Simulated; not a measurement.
# Moving the knobs of a GW run on BaTiO3 (R3m)

A base run on BaTiO3 (R3m), then changed inputs.

Main program and level: unnamed code; G0W0 on LDA, plane waves, PAW; PAW set soft_1.

### 1. The starting structure

It takes space group R3m (No. 160, trigonal). The conventional cell has a = 5.655 Å, b = 5.655 Å, c = 6.955 Å, α = 90.00°, β = 90.00°, γ = 120.00°. Nearest to Ba lie 12 O at 2.79 to 2.89 Å. Nearest to Ti lie 6 O at 1.87 to 2.14 Å. Nearest to O lie 2 Ti at 1.87 to 2.14 Å and 4 Ba at 2.79 to 2.89 Å. Farther neighbours and most contacts between anions are not listed.

The cell and positions come from the Crystallography Open Database and are kept as given unless a step says otherwise. Spin-orbit coupling is left out unless a step names it.

### 2. The base run: 4×4×4 mesh, 51 empty bands, screening to 50 eV, PAW set soft_1 files

Now the one-shot GW correction: screening in the RPA, then the self-energy of the levels asked for. This step takes PAW set soft_1 files.

input.yaml reads:

```yaml
crystal:
  lattice:
    - [2.8273666084, 1.6323808724, 2.3183934932]
    - [-2.8273666084, 1.6323808724, 2.3183934932]
    - [0.0, -3.2647617449, 2.3183934932]
  atoms:
    - { symbol: Ba, position: [0.0, 0.0, 0.0] }
    - { symbol: Ti, position: [0.4845, 0.4845, 0.4845] }
    - { symbol: O, position: [0.5086, 0.5086, 0.0175] }
    - { symbol: O, position: [0.0175, 0.5086, 0.5086] }
    - { symbol: O, position: [0.5086, 0.0175, 0.5086] }
kpoints:
  mp_grid: { grid: [4, 4, 4] }
hamiltonian:
  xc: lda
  pseudopotentials: { kind: paw, paw: { folder: soft_1 }, xc_functional: pbe }
scf:
  occupations: { method: fixed }
gw:
  n_empty_bands: 51
  ecut_chi: 50
  qp_bands: [v2, c2]
  qp_kpoints: band_edges
  screening: { model: contour_deformation }
```

The run is started by

```sh
dft run input.yaml --threads 3 --pin off --max-ram 92160MiB --backend cuda --events-out ev --progress --plain --runs-dir out --devices 1 --max-vram 13GiB
```

Numbers of over 12 decimals in the logs are rounded to 6 here.

The program printed:

```text
GPUs: using 1 of 1 available (devices: 1).
Engine: dft, x86_64-unknown-linux-gnu
Pseudopotentials: kind: paw
Pseudopotential: Ba, paw, valence charge 10, recommended cutoff 420 eV (normal), soft_1/Ba.paw
Pseudopotential: Ti, paw, valence charge 12, recommended cutoff 420 eV (normal), soft_1/Ti.paw
Pseudopotential: O, paw, valence charge 6, recommended cutoff 420 eV (normal), soft_1/O.paw
Functional definition: SPW92
  exchange = slater_x
  correlation = pw_c
device memory: the entry about to start is reckoned to put 0.6 GiB on a device that reports 34.4 GiB free (of which the cap on the GPU budget leaves the run 13.0 GiB)
GPU FFT provider: cuFFT
GPU libraries: cuBLAS 13.8.2, cuFFT 12.4.0, cuSOLVER 12.3.4
Crystal: 5 atoms, lattice volume = 64.201 Å³
Basis set: ecut = 420 eV, 1237 PW (Γ)
Bands: 25, of which v1, the nominal top of the filled ones, is band 20 counted from 1 (19 counted from 0)
Symmetry: 6 space group operations
Space group: R3m (ITA 160), of the structure as read, at distance tolerance 4.0e-5 Å
k-points: 13 of 64 (time reversal used)
Non-local potential: Ba, projectors of the file, l = 0: 3, l = 1: 2, l = 2: 2, l = 3: 2
Non-local potential: Ti, projectors of the file, l = 0: 3, l = 1: 2, l = 2: 3, l = 3: 1
Non-local potential: O, projectors of the file, l = 0: 2, l = 1: 2, l = 2: 1
PAW form: soft (Blöchl's): semilocal exchange-correlation on the pseudo side does not see the compensation charge
PAW frozen core: Ba, regenerated for the run's functional, and the local potential with it (the file was generated under x = pbe(κ = 0.804, μ = 0.219515), c = pbe(β = 0.066725))
PAW frozen core: Ti, regenerated for the run's functional, and the local potential with it (the file was generated under x = pbe(κ = 0.804, μ = 0.219515), c = pbe(β = 0.066725))
PAW frozen core: O, regenerated for the run's functional, and the local potential with it (the file was generated under x = pbe(κ = 0.804, μ = 0.219515), c = pbe(β = 0.066725))
PAW one-centre angular grid: Ba, 194 points (default); XC on 64 Gauss nodes
PAW one-centre angular grid: Ti, 590 points (default); XC on 64 Gauss nodes
PAW one-centre angular grid: O, 110 points (default); XC on 64 Gauss nodes
Initial density: superposition of atomic densities (chi_scale 0.1, normalization cell, long waves kept (reshape's long-wave potential 0.00 eV rms))
Initial wavefunctions: pseudopotential atomic-orbital guess
GPU buffer pool allocated for 19683 grid points (all kernels)
GPU transforms: local potential and band sums: pruned to the plane-wave sphere, on 27×27×27
Functional: x = slater, c = lda
SCF iter   1: F=—  HF=-9905.097852 eV  |F-HF|=—  |Δ(HF+E_count)|=         —  Δρ=5.59e-2  dr2=1.95e0  ethr=3.10e-3  ⟨swp⟩=4.8  Hψ=1256  notcnv=0  defer=25
[...]
gw.qp_kpoints: band_edges: 9 of 13 stored k-points solved, in 1 pass; an edge of the gap read off the rows below is read off those points alone
    valence top: of the k-points left out ik 8 came nearest to being solved in a further pass, in band 20 (counted from 1, as in the quasiparticle table): it holds the edge there only if its correction is more favourable than any solved in that band by at least 0.408 eV; those differ by 0.136 eV
    conduction bottom: of the k-points left out ik 9 came nearest to being solved in a further pass, in band 21 (counted from 1, as in the quasiparticle table): it holds the edge there only if its correction is more favourable than any solved in that band by at least 0.976 eV; those differ by 0.065 eV
  `?` marks the rows in doubt; gw_qp.tsv's column doubts and the gw_qp event give each row's grounds
    ik  band        ε_KS         Σx   Σc(E_QP)       V_xc       Z   E_QP_lin       E_QP  E_QP is
     0    19      9.4671   -25.7743     4.5776   -21.4345  0.7413     9.7040     9.7049  root
     0    20      9.4671   -25.7743     4.5776   -21.4345  0.7413     9.7040     9.7049  root
     0    21     12.1724   -13.0308    -5.5376   -20.6661  0.7507    14.3645    14.2701  root
     0    22     12.1724   -13.0308    -5.5376   -20.6661  0.7507    14.3645    14.2701  root
     1    19      9.1870   -25.2030     4.4586   -20.9786  0.7388     9.4202     9.4211  root
     1    20      9.2337   -25.7688     4.7075   -21.2661  0.7387     9.4378     9.4385  root
     1    21     12.2621   -13.2466    -5.5863   -20.9404  0.7481    14.4687    14.3696  root
     1    22     12.8858   -13.9882    -5.8374   -21.9528  0.7346    15.1294    15.0131  root ?
     2    19      8.8900   -25.3107     4.6049   -20.9101  0.7356     9.0935     9.0942  root
[...]
2    21     12.3296   -13.3375    -5.7435   -21.2203  0.7451    14.5772    14.4689  root ?
     2    22     13.6160   -14.6499    -6.3637   -23.1566  0.7139    15.9129    15.7590  root ?
[...]
3    21     12.8824   -13.8329    -5.9487   -21.9255  0.7350    15.1455    15.0263  root ?
     3    22     13.0174   -14.2158    -5.9105   -22.2676  0.7304    15.2830    15.1587  root ?
[...]
4    21     12.9734   -14.0483    -6.0036   -22.2101  0.7317    15.2573    15.1317  root ?
     4    22     13.6608   -14.5008    -6.4953   -23.1500  0.7129    15.9729    15.8148  root ?
[...]
5    21     12.8005   -13.7918    -5.8752   -21.8109  0.7374    15.0595    14.9444  root ?
[...]
10    19      9.3223   -25.1852     4.9755   -20.2945  0.7321     9.4069     9.4071  root
    10    20      9.7870   -25.6907     5.0023   -20.8254  0.7347     9.9237     9.9240  root
    10    21     13.8857   -14.6301    -6.6562   -23.4345  0.7073    16.2031    16.0338  root ?
    10    22     13.9857   -14.6937    -6.6885   -23.5353  0.7054    16.3140    16.1388  root ?
    12    19      9.8031   -25.7385     5.0012   -20.8824  0.7349     9.9479     9.9483  root
    12    20      9.8180   -25.7631     5.0108   -20.8952  0.7349     9.9605     9.9609  root
    12    21     14.1730   -14.6101    -6.9675   -23.7242  0.6983    16.5047    16.3195  root ?
    12    22     14.3218   -14.7070    -7.0589   -23.9194  0.6948    16.6703    16.4753  root ?
[key lines of the parts left out:]
SCF converged after 8 iterations
Free energy (F): -9904.583849 eV
Fermi energy:    9.818031 eV
```

The job ended after 12 s (1 × NVIDIA H100 80GB HBM3 (shared by 6 runs) with 3 threads of AMD EPYC 7R13 (Zen 3), shared host; peak memory 1 GiB).

Numbers from this step:

| Quantity | Value |
| --- | --- |
| bands summed | 71 |
| RPA ε∞ on this mesh (eigenvalues) | 5.469, 5.959, 5.959 |
| plane waves in the screening matrix | 57 |
| q-points in the mesh | 64 |
| G0W0 gap on the mesh | 4.309 eV |
| k of the valence top | -0.5, -0.5, -0.5 |
| k of the conduction bottom | 0, 0, 0 |
| starting gap on the mesh | 2.354 eV |
| Z at the valence top | 0.7349 |
| Z at the conduction bottom | 0.7507 |
| least direct G0W0 gap on the computed points | 4.565 eV |

The gap on the mesh goes from 2.35 eV to 4.31 eV, a correction of +1.95 eV. Between the two edge states, bare exchange in place of the xc potential would open the gap by 12.50 eV, and correlation takes back 10.55 eV.

### 3. Variant: fewer bands

input.yaml: that of step 2 with these lines changed.

```diff
@@ -19,4 +19,4 @@
 gw:
-  n_empty_bands: 51
-  ecut_chi: 50
+  n_empty_bands: 48
+  ecut_chi: 140
   qp_bands: [v2, c2]
```

The program printed:

```text
GPUs: using 1 of 1 available (devices: 1).
[...]
GPU FFT provider: cuFFT
GPU libraries: cuBLAS 13.8.2, cuFFT 12.4.0, cuSOLVER 12.3.4
Crystal: 5 atoms, lattice volume = 64.201 Å³
Basis set: ecut = 420 eV, 1237 PW (Γ)
Bands: 25, of which v1, the nominal top of the filled ones, is band 20 counted from 1 (19 counted from 0)
[... 1 set-up line as in the run before ...]
[...]
k-points: 13 of 64 (time reversal used)
[...]
GPU buffer pool allocated for 19683 grid points (all kernels)
[...]
SCF iter   1: F=—  HF=-9905.097852 eV  |F-HF|=—  |Δ(HF+E_count)|=         —  Δρ=5.59e-2  dr2=1.95e0  ethr=3.10e-3  ⟨swp⟩=4.8  Hψ=1256  notcnv=0  defer=25
[...]
SCF iter   8: F=-9904.583849 eV  HF=-9904.583849 eV  |F-HF|=7.15e-9  |Δ(HF+E_count)|=   4.76e-8  Δρ=6.16e-6  dr2=1.71e-8  ethr=2.50e-10  ⟨swp⟩=8.5  Hψ=1296  notcnv=0
SCF 1 converged in 8 iterations: F = -9904.583849 eV  dr2 = 1.71e-8
[...]
NSCF: frozen V_eff on 13 k-points, pencils in batches of 32, up to order 100
[...]
NSCF: frozen V_eff on 13 k-points
G₀W₀ screening: q 1/13
[... further progress lines ...]
[...]
SCF converged after 8 iterations
Free energy (F): -9904.583849 eV
[...]
Internal energy: -9904.583849 eV  (E = F + TS)
E sigma→0 (E₀):  -9904.583849 eV
Fermi energy:    9.818031 eV
[...]
--- Band table (eV; the first three rows and the last of 13) ---
  k-point 0: bands = [... 16 lower, 8.7190, 9.3230, 9.4671, 9.4671, 12.1724, 12.1724, 12.3276, 14.3943, ... 1 higher]
[...]
1    19      9.1870   -25.2030     4.5868   -20.9786  0.7286     9.5472     9.5494  root
     1    20      9.2337   -25.7688     4.8361   -21.2661  0.7286     9.5653     9.5671  root
     1    21     12.2621   -13.2466    -5.5701   -20.9404  0.7391    14.4901    14.3857  root ?
     1    22     12.8858   -13.9882    -5.8375   -21.9528  0.7240    15.1336    15.0130  root ?
     2    19      8.8900   -25.3107     4.7296   -20.9101  0.7263     9.2169     9.2189  root
     2    20      9.0296   -25.8908     5.0028   -21.1806  0.7273     9.3208     9.3223  root
     2    21     12.3296   -13.3375    -5.7333   -21.2203  0.7359    14.5923    14.4791  root ?
     2    22     13.6160   -14.6499    -6.3913   -23.1566  0.7016    15.8867    15.7314  root ?
[...]
3    21     12.8824   -13.8329    -5.9517   -21.9255  0.7246    15.1466    15.0233  root ?
     3    22     13.0174   -14.2158    -5.9177   -22.2676  0.7195    15.2790    15.1514  root ?
[...]
4    21     12.9734   -14.0483    -6.0121   -22.2101  0.7210    15.2522    15.1232  root ?
     4    22     13.6608   -14.5008    -6.5276   -23.1500  0.7007    15.9413    15.7825  root ?
[...]
10    19      9.3223   -25.1852     5.1261   -20.2945  0.7203     9.5567     9.5577  root
    10    20      9.7870   -25.6907     5.1568   -20.8254  0.7223    10.0770    10.0785  root
    10    21     13.8857   -14.6301    -6.6975   -23.4345  0.6945    16.1613    15.9925  root ?
    10    22     13.9857   -14.6937    -6.7327   -23.5353  0.6926    16.2680    16.0945  root ?
    12    19      9.8031   -25.7385     5.1559   -20.8824  0.7224    10.1015    10.1030  root
    12    20      9.8180   -25.7631     5.1658   -20.8952  0.7224    10.1144    10.1159  root
    12    21     14.1730   -14.6101    -7.0243   -23.7242  0.6849    16.4462    16.2628  root ?
    12    22     14.3218   -14.7070    -7.1186   -23.9194  0.6815    16.6053    16.4156  root ?
```

It took 13 s on 1 × NVIDIA H100 80GB HBM3 (shared by 6 runs) with 3 threads; peak memory 1.1 GiB; 15 s of CPU time.

Against the base:

| setting | base | variant |
| --- | --- | --- |
| empty bands | 51 | 48 |
| screening cutoff (eV) | 50 | 140 |

| quantity | variant | base |
| --- | --- | --- |
| starting gap on the mesh | 2.354 | 2.354 |
| G0W0 gap on the mesh | 4.173 | 4.309 |
| least direct G0W0 gap on the computed points | 4.455 | 4.565 |
| Z at the valence top | 0.722 | 0.735 |
| Z at the conduction bottom | 0.742 | 0.751 |

### 4. Summary of results

* base: 4.31 eV, 12 s
* fewer bands: 4.17 eV, 13 s

Fewer bands: the gap moves by −0.14 eV; such settings are too crude to quote. The variant differs from the base in empty bands and screening cutoff together, so the change can't be laid to one of them. All runs here use a coarse mesh and modest cutoffs; they test settings and are not final values. The 4×4×4 mesh is coarse for this cell (its supercell is 16 Å along the shortest edge). The RPA ε∞ on it, from the LDA start, is 5.47 and 5.96; such meshes misread the long-range screening, most where the gap is narrow. The many-body steps are scalar-relativistic: spin-orbit coupling is not in them.

[Paths, hosts, dates, memory and timing lines, banners, echoed tables and standing remarks are left out of the program output.]

[Logs are printed without paths, hosts, clocks, repeated set-up lines and the standing remarks that a program may print on its own settings, such as how far it seeks lower states.]

[Runs of the session that timed out or met a known fault of the program may be left out.]

[Cells called generated may have been cut or substituted from an entry of the Crystallography Open Database or the Materials Project.]

[Hosts, paths, dates, database ids (printed as entryN), source tags and the programs' standing remarks are cut or masked in the printed files.]
